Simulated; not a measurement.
**CuRhS2 (model structure): what the settings do to the optical spectrum**

How far do the settings move the optical read-outs of CuRhS2 (model structure)? The cell was made here by substitution or stacking, whether or not such a phase is known. It was built so: All O replaced by S in the R-3m structure of CuRhO2.

Method: DFT, PBE, plane-wave PAW, default files, scalar-relativistic, independent-particle optical response without local fields.

## Step 1: The starting structure

It takes space group R-3m (No. 166, trigonal). The conventional cell has a = 3.607 Å, b = 3.607 Å, c = 20.133 Å, α = 90.00°, β = 90.00°, γ = 120.00°. Nearest to Rh lie 6 S at 2.36 Å. Nearest to Cu lie 2 S at 2.23 Å. Nearest to S lie 1 Cu at 2.23 Å and 3 Rh at 2.36 Å. All O replaced by S in the R-3m structure of CuRhO2. Farther neighbours and most contacts between anions are not listed.

## Step 2: Relaxation

Spectra hang on bond lengths, so the cell is first brought to its minimum.

This step: DFT, PBE, plane-wave PAW, default files, scalar-relativistic, relaxation.

input.yaml

```yaml
crystal:
  lattice:
    - [1.8033436, 1.04116091, 6.71097947]
    - [-1.8033436, 1.04116091, 6.71097947]
    - [0.0, -2.08232182, 6.71097947]
  atoms:
    - { symbol: Rh, position: [0.5, 0.5, 0.5] }
    - { symbol: Cu, position: [0.0, 0.0, 0.0] }
    - { symbol: S, position: [0.889, 0.889, 0.889] }
    - { symbol: S, position: [0.111, 0.111, 0.111] }
kpoints:
  mp_grid: { grid: [7, 7, 7] }
scf:
  occupations: { method: fermi_dirac, width: 0.05 }
hamiltonian:
  xc: pbe
  pseudopotentials: { kind: paw }
output:
  forces: true
  stress: true
relax:
  f_tol: 0.02
  max_steps: 50
  cell: {}
```

Started as:

```console
> dft run input.yaml --threads 2 --pin off --max-ram 5120MiB --backend cpu --events-out ev --progress --plain --runs-dir out
```

Numbers of over 12 decimals in the logs are rounded to 6 here.

The program printed:

```text
[...]
cell:  # Å, volume = 74.0967 Å³
    - [1.793032, 1.035208, 6.653224]
    - [-1.793032, 1.035208, 6.653224]
    - [0, -2.070415, 6.653224]
  atoms:
    - { symbol: Rh, position: [0.500000, 0.500000, 0.500000] }
    - { symbol: Cu, position: [-1.130895309891086e-19, -1.1308953098911344e-19, -1.1308953098911118e-19] }
    - { symbol: S, position: [0.892308, 0.892308, 0.892308] }
    - { symbol: S, position: [0.107692, 0.107692, 0.107692] }
[key lines of the parts left out:]
SCF converged after 8 iterations
Free energy (F): -14833.615241 eV
Fermi energy:    9.616323 eV
P = ⅓ Tr σ = 0.0187 GPa (0.187 kbar)
```

Elapsed: 12 s, on 2 threads of Arm Neoverse V2, shared host; peak memory 0.41 GiB.

Relaxation path:

```tsv
step	energy less that of the first step (eV)	largest force component (eV/Å)	pressure (GPa)	volume (Å³)
1	0.0000	1.1539	-0.70	75.60
2	-0.0678	0.2735	-1.16	74.60
3	-0.0859	0.0087	0.04	73.97
4	-0.0862	0.0008	0.02	74.10
5*	-0.0857	0.0006	0.02	74.10
```

Relaxation steps marked * repeat the geometry before them on a plane-wave basis chosen anew for their cell, so energy and pressure can jump there.

The run keeps the 12 symmetry operations that it works with, so distortions that break them were not tested.

```tsv
conventional cell, symmetrised	before	after	change
a (Å)	3.607	3.586	-0.6 %
b (Å)	3.607	3.586	-0.6 %
c (Å)	20.133	19.960	-0.9 %
volume (Å³/atom)	18.90	18.52	-2.0 %
```

The atoms that moved most (Å, as changes of fractional coordinates times the final cell):

```tsv
atom	dx	dy	dz	length
S3	0.000	0.000	0.066	0.066
S4	0.000	0.000	-0.066	0.066
```

The relaxation ends with a largest force component of 6.0e-4 eV/Å and a pressure of 0.02 GPa.

## Step 3: Spectrum

With the density converged, the vertical transitions are summed over the zone.

This step: DFT, PBE, plane-wave PAW, default files, scalar-relativistic, independent-particle optical response without local fields.

input.yaml

```yaml
crystal:
  lattice:
    - [1.793032058, 1.0352075413, 6.6532239887]
    - [-1.793032058, 1.0352075413, 6.6532239887]
    - [0.0, -2.0704150827, 6.6532239887]
  atoms:
    - { symbol: Rh, position: [0.5, 0.5, 0.5] }
    - { symbol: Cu, position: [0.0, 0.0, 0.0] }
    - { symbol: S, position: [0.892307537, 0.892307537, 0.892307537] }
    - { symbol: S, position: [0.107692463, 0.107692463, 0.107692463] }
kpoints:
  mp_grid: { grid: [7, 7, 7] }
scf:
  occupations: { method: fixed }
hamiltonian:
  xc: pbe
  pseudopotentials: { kind: paw }
output:
  optics:
    e_range: [0, 20]
    de: 0.05
    sigma: 0.15
    nscf_kmesh: { grid: [10, 10, 10] }
    bands: auto
```

The program printed:

```text
[...]
Crystal: 4 atoms, lattice volume = 74.097 Å³
Basis set: ecut = 420 eV, 1433 PW (Γ), FFT grids on a1−a3, a2−a3, a3
Bands: 29, of which v1, the nominal top of the filled ones, is band 24 counted from 1 (23 counted from 0)
[...]
k-points: 44 of 343
[...]
SCF 1 converged in 13 iterations: F = -14833.615226 eV  dr2 = 1.04e-12
[...]
SCF converged after 13 iterations
Free energy (F): -14833.615226 eV
[...]
Fermi energy:    9.235088 eV
[...]
(head of the table of spectra)
# eps_inf(xx yy zz) = 14.605384 14.605384 15.197846
# eps_inf_bands = all
# eps_inf_summed_bands(xx yy zz) = 14.583605 14.583605 15.177010
# eps_inf_completed(xx yy zz) = 14.605384 14.605384 15.197846
# k_sum = mesh_cells
# eps2_relative_error = 0.0014
# eps_inf_relative_error = 0.0037
# f_sum_n_eff(xx yy zz) = 31.173884 31.173884 31.430971 of n_electrons = 48.000000
# f_sum_n_eff_momentum_only(xx yy zz) = 25.933109 25.933109 26.013049
# n_bands = 111
# n_bands_set_by = photon_energy
# valid_up_to_ev = 54.188238
# evaluated_top_ev = 170.000000
# all_electron_strengths = true
# band_completion = completed
# lanczos_steps = 5
# wanted_up_to_ev = 38.907105
# change_inside_cells = 0.0001 (estimated)
```

Wall time 3.2 min (2 threads); peak memory 2.4 GiB; 4.8 min of CPU time.

This step gave:

```
electronic dielectric constant ε∞, mean over x, y and z (by symmetry where fewer were run)                                                          : 14.80
absorption onset, first axis (α over 10⁴ cm⁻¹, or the direct gap if that lies higher)                                                               : 1.040 eV
main peak of Im epsilon, first axis                                                                                                                 : 2.363 eV
photocurrent from vertical transitions in a film 500 nm thick on a perfect mirror (two passes), AM1.5G, no front reflection, all carriers collected : 45.59 mA/cm²
least direct gap on the mesh                                                                                                                        : 1.040 eV
bands summed                                                                                                                                        : 111
spectra valid up to                                                                                                                                 : 54.1882 eV
program's estimate of the k-sum error in Im epsilon                                                                                                 : 0.14 %
electrons in the f-sum                                                                                                                              : 31.17
```

The Im ε has structure finer than the step of the table below, so its rows give means over 0.5 eV, whole bins alone (the curve runs from 0 to 20 eV). Peaks (eV: height): E ∥ x or y 2.35: 20.1; E ∥ z 1.55: 15.1, 2.40: 11.2, 3.35: 11.9, 5.10: 8.61.

The Im ε by photon energy; means over each step:

```tsv
photon energy (eV)	E ∥ x or y	E ∥ z
0.5	0.00114	0.00604
1.0	1.21	4.67
1.5	7.53	13.7
2.0	16.2	9.98
2.5	18.2	10.4
3.0	13.3	9.62
3.5	10.1	10.4
4.0	8.83	9.47
4.5	8.65	6.41
5.0	8.20	7.32
5.5	4.19	7.66
6.0	2.80	6.01
6.5	2.90	6.31
7.0	3.83	6.46
7.5	3.81	5.57
8.0	4.05	4.92
8.5	4.04	4.56
9.0	3.83	4.35
9.5	3.24	4.73
10.0	3.01	3.76
10.5	2.79	3.31
11.0	3.63	3.47
11.5	4.34	2.67
12.0	3.67	1.92
12.5	3.09	1.87
13.0	2.60	1.73
13.5	2.59	2.05
14.0	2.13	1.88
14.5	1.77	1.74
15.0	1.54	1.70
15.5	1.31	1.34
16.0	1.10	1.09
16.5	0.962	0.987
17.0	0.847	0.868
17.5	0.704	0.796
18.0	0.668	0.841
18.5	0.629	0.778
19.0	0.568	0.586
19.5	0.526	0.463
```

## Step 4: All-electron LAPW

The same functional with all electrons and no frozen core.

This step: DFT, PBE, all-electron LAPW, scalar-relativistic, independent-particle optical response without local fields.

Changes to input.yaml since step 3:

```diff
@@ -16,3 +16,3 @@
   xc: pbe
-  pseudopotentials: { kind: paw }
+  pseudopotentials: { kind: all_electron, lapw: {} }
 output:
@@ -22,3 +22,3 @@
     sigma: 0.15
-    nscf_kmesh: { grid: [10, 10, 10] }
-    bands: auto
+    nscf_kmesh: { grid: [13, 13, 13] }
+    bands: { spectra_wanted_up_to: 20 }
```

The program printed:

```text
[...]
Crystal: 4 atoms, lattice volume = 74.097 Å³
Basis set: ecut = 410.106368 eV, 1389 PW (Γ), FFT grids on a1−a3, a2−a3, a3, exchange–correlation at level 2
Bands: 50, of which v1, the nominal top of the filled ones, is band 41 counted from 1 (40 counted from 0)
[...]
k-points: 44 of 343
[...]
SCF 1 converged in 17 iterations: F = -196948.364592 eV  dr2 = 4.18e-13
[...]
SCF converged after 17 iterations
Free energy (F): -196948.364592 eV
[...]
Fermi energy:    10.076808 eV
[...]
(head of the table of spectra)
# eps_inf(xx yy zz) = 14.547582 14.547582 15.143951
# eps_inf_bands = summed_not_served
# eps_inf_summed_bands(xx yy zz) = 14.547582 14.547582 15.143951
# eps_inf_relative_error = 0.0048
# f_sum_n_eff(xx yy zz) = 28.252752 28.252752 28.491336 of n_electrons = 82.000000
# n_bands = 87
# n_bands_set_by = photon_energy
# valid_up_to_ev = 34.356096
# evaluated_top_ev = 334.350000
```

The job ended after 5.3 min (2 threads; peak memory 1.7 GiB).

Read-outs, printed or worked out from the files:

| Property | Result |
| --- | --- |
| electronic dielectric constant ε∞, mean over x, y and z (by symmetry where fewer were run) | 14.75 |
| least direct gap on the mesh | 1.074 eV |
| bands summed | 87 |
| spectra valid up to | 34.36 eV |
| electrons in the f-sum | 28.25 |

The sum runs over mesh points 0.16 Å⁻¹ apart with no interpolation, so peaks are partly noise of the mesh and static values carry its error.

The runs together, line E ∥ x or y. The Im ε, E ∥ x or y by photon energy; read off at these points:

```tsv
photon energy (eV)	base run	all-electron LAPW
0.50	0	0
1.00	0.903	1.04
1.50	7.49	7.71
2.00	16.8	16.6
2.30	19.8	19.6
2.35	20.1	19.6
2.50	18.9	18.8
3.00	13.2	13.2
3.50	9.82	9.78
4.00	9.06	9.09
4.50	8.65	8.69
5.00	8.66	8.53
5.50	3.95	3.96
6.00	2.64	2.53
6.50	2.87	2.81
7.00	3.83	3.97
7.50	3.63	3.68
8.00	3.99	3.85
8.50	3.97	3.98
9.00	3.90	3.73
9.50	3.25	3.28
10.00	3.01	2.98
10.50	2.74	2.66
11.00	3.68	3.77
11.50	4.44	4.24
12.00	3.56	3.41
12.50	3.08	3.08
13.00	2.59	2.60
13.50	2.64	2.52
14.00	2.10	2.09
14.50	1.76	1.76
15.00	1.54	1.47
15.50	1.31	1.37
16.00	1.10	1.12
16.50	0.936	0.956
17.00	0.851	0.858
17.50	0.706	0.708
18.00	0.675	0.679
18.50	0.633	0.658
19.00	0.569	0.571
19.50	0.527	0.523
20.00	0.514	0.513
```

ε∞ goes from 14.8 to 14.7 and the least direct gap goes from 1.04 to 1.07 eV, at 1.7 times the base run's time. This run lacks the estimate for the higher bands; the summed bands alone gave 14.8 in the other. Part of this change is the error of a sum at mesh points without interpolation, not the method.

## Step 5: Functional revpbe

Against step 3, at the same geometry, the functional changes.

This step: DFT, revPBE, plane-wave PAW, default files, scalar-relativistic, independent-particle optical response without local fields.

Changes to input.yaml since step 4:

```diff
@@ -15,4 +15,4 @@
 hamiltonian:
-  xc: pbe
-  pseudopotentials: { kind: all_electron, lapw: {} }
+  xc: revpbe
+  pseudopotentials: { kind: paw }
 output:
@@ -22,3 +22,3 @@
     sigma: 0.15
-    nscf_kmesh: { grid: [13, 13, 13] }
-    bands: { spectra_wanted_up_to: 20 }
+    nscf_kmesh: { grid: [10, 10, 10] }
+    bands: auto
```

Total energies of two functionals don't compare.

The program printed:

```text
[...]
Crystal: 4 atoms, lattice volume = 74.097 Å³
Basis set: ecut = 420 eV, 1433 PW (Γ), FFT grids on a1−a3, a2−a3, a3
Bands: 29, of which v1, the nominal top of the filled ones, is band 24 counted from 1 (23 counted from 0)
[...]
k-points: 44 of 343
[...]
SCF 1 converged in 12 iterations: F = -14847.595027 eV  dr2 = 9.23e-12
[...]
SCF converged after 12 iterations
Free energy (F): -14847.595027 eV
[...]
Fermi energy:    9.323154 eV
[...]
(head of the table of spectra)
# eps_inf(xx yy zz) = 14.331979 14.331979 14.907948
# eps_inf_bands = all
# eps_inf_summed_bands(xx yy zz) = 14.310203 14.310203 14.887104
# eps_inf_completed(xx yy zz) = 14.331979 14.331979 14.907948
# k_sum = mesh_cells
# eps2_relative_error = 0.0013
# eps_inf_relative_error = 0.0037
# f_sum_n_eff(xx yy zz) = 31.179219 31.179219 31.430965 of n_electrons = 48.000000
# f_sum_n_eff_momentum_only(xx yy zz) = 25.890035 25.890035 25.972373
# n_bands = 111
# n_bands_set_by = photon_energy
# valid_up_to_ev = 54.267279
# evaluated_top_ev = 170.100000
# all_electron_strengths = true
# band_completion = completed
# lanczos_steps = 5
# wanted_up_to_ev = 38.907105
# change_inside_cells = 0.0001 (estimated)
```

The job ended after 3.6 min (2 threads; peak memory 2.4 GiB; 5.4 min of CPU time).

Numbers from this step:

| Property | Result |
| --- | --- |
| electronic dielectric constant ε∞, mean over x, y and z (by symmetry where fewer were run) | 14.52 |
| absorption onset, first axis (α over 10⁴ cm⁻¹, or the direct gap if that lies higher) | 1.069 eV |
| main peak of Im epsilon, first axis | 2.380 eV |
| photocurrent from vertical transitions in a film 500 nm thick on a perfect mirror (two passes), AM1.5G, no front reflection, all carriers collected | 44.39 mA/cm² |
| least direct gap on the mesh | 1.069 eV |
| bands summed | 111 |
| spectra valid up to | 54.2673 eV |
| program's estimate of the k-sum error in Im epsilon | 0.13 % |
| electrons in the f-sum | 31.18 |

The runs together, line E ∥ x or y. Table of Im ε, E ∥ x or y by photon energy; read off at these points:

```tsv
photon energy (eV)	base run	functional revpbe
0.50	0	0
1.00	0.903	0.691
1.50	7.49	7.05
2.00	16.8	16.4
2.35	20.1	19.8
2.40	20.0	19.9
2.50	18.9	18.9
3.00	13.2	13.1
3.50	9.82	9.53
4.00	9.06	8.91
4.50	8.65	8.66
5.00	8.66	8.87
5.50	3.95	4.00
6.00	2.64	2.59
6.50	2.87	2.79
7.00	3.83	3.66
7.50	3.63	3.62
8.00	3.99	3.96
8.50	3.97	3.99
9.00	3.90	3.94
9.50	3.25	3.24
10.00	3.01	3.02
10.50	2.74	2.75
11.00	3.68	3.53
11.50	4.44	4.45
12.00	3.56	3.68
12.50	3.08	3.15
13.00	2.59	2.61
13.50	2.64	2.66
14.00	2.10	2.16
14.50	1.76	1.77
15.00	1.54	1.55
15.50	1.31	1.32
16.00	1.10	1.10
16.50	0.936	0.946
17.00	0.851	0.870
17.50	0.706	0.707
18.00	0.675	0.677
18.50	0.633	0.639
19.00	0.569	0.572
19.50	0.527	0.524
20.00	0.514	0.506
```

ε∞ goes from 14.8 to 14.5, the least direct gap goes from 1.04 to 1.07 eV, the onset goes from 1.04 to 1.07 eV and the main peak goes from 2.36 to 2.38 eV, at about the same cost.

(Part 1 of 2 ends here.)

[Logs are printed without paths, hosts, clocks, repeated set-up lines and the standing remarks that a program may print on its own settings, such as how far it seeks lower states.]

[Hosts, paths, dates, database ids (printed as entryN), source tags and the programs' standing remarks are cut or masked in the printed files.]
